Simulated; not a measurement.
MgH2O2 sheet (P3m1):

```
CELL_PARAMETERS angstrom
3.43130 0.00000 0.00000
1.71565 2.97159 0.00000
0.00000 0.00000 29.07960
ATOMIC_POSITIONS crystal
Mg 0.66667 0.66667 0.35062
O 0.00000 0.00000 0.30903
O 0.33333 0.33333 0.37059
H 0.00000 0.00000 0.27577
H 0.33333 0.33333 0.33656
```

Problem. How large are the leading components of χ(2) far below the gap, by density functional theory with PBE, without spin-orbit coupling?

Solution. By program:

```
component  unnamed, PBE, with local fields (nm·pm/V)
      xxy                                       0.1
      xxz                                       0.5
      yyy                                       0.1
      yyz                                       0.5
      zzz                                       0.3
```

Sizes are given without sign. The space group P3m1 has no centre of inversion. A semilocal gap that is too small makes χ(2) too large.

Cells made by substitution are models, which may or may not match a known phase.

Run times and hardware (PBE, MgH2O2, 5 atoms, k-mesh 9×9×1, cutoff 420 eV), all on 4 threads of AMD EPYC 7R43 (Zen 3), shared host:

| run | wall time |
| --- | --- |
| cell relaxation | 9.1 s |
| SCF and bands | 4.6 s |
| dielectric response | 84 s |

[Logs are printed without paths, hosts, clocks, repeated set-up lines and the standing remarks that a program may print on its own settings, such as how far it seeks lower states.]
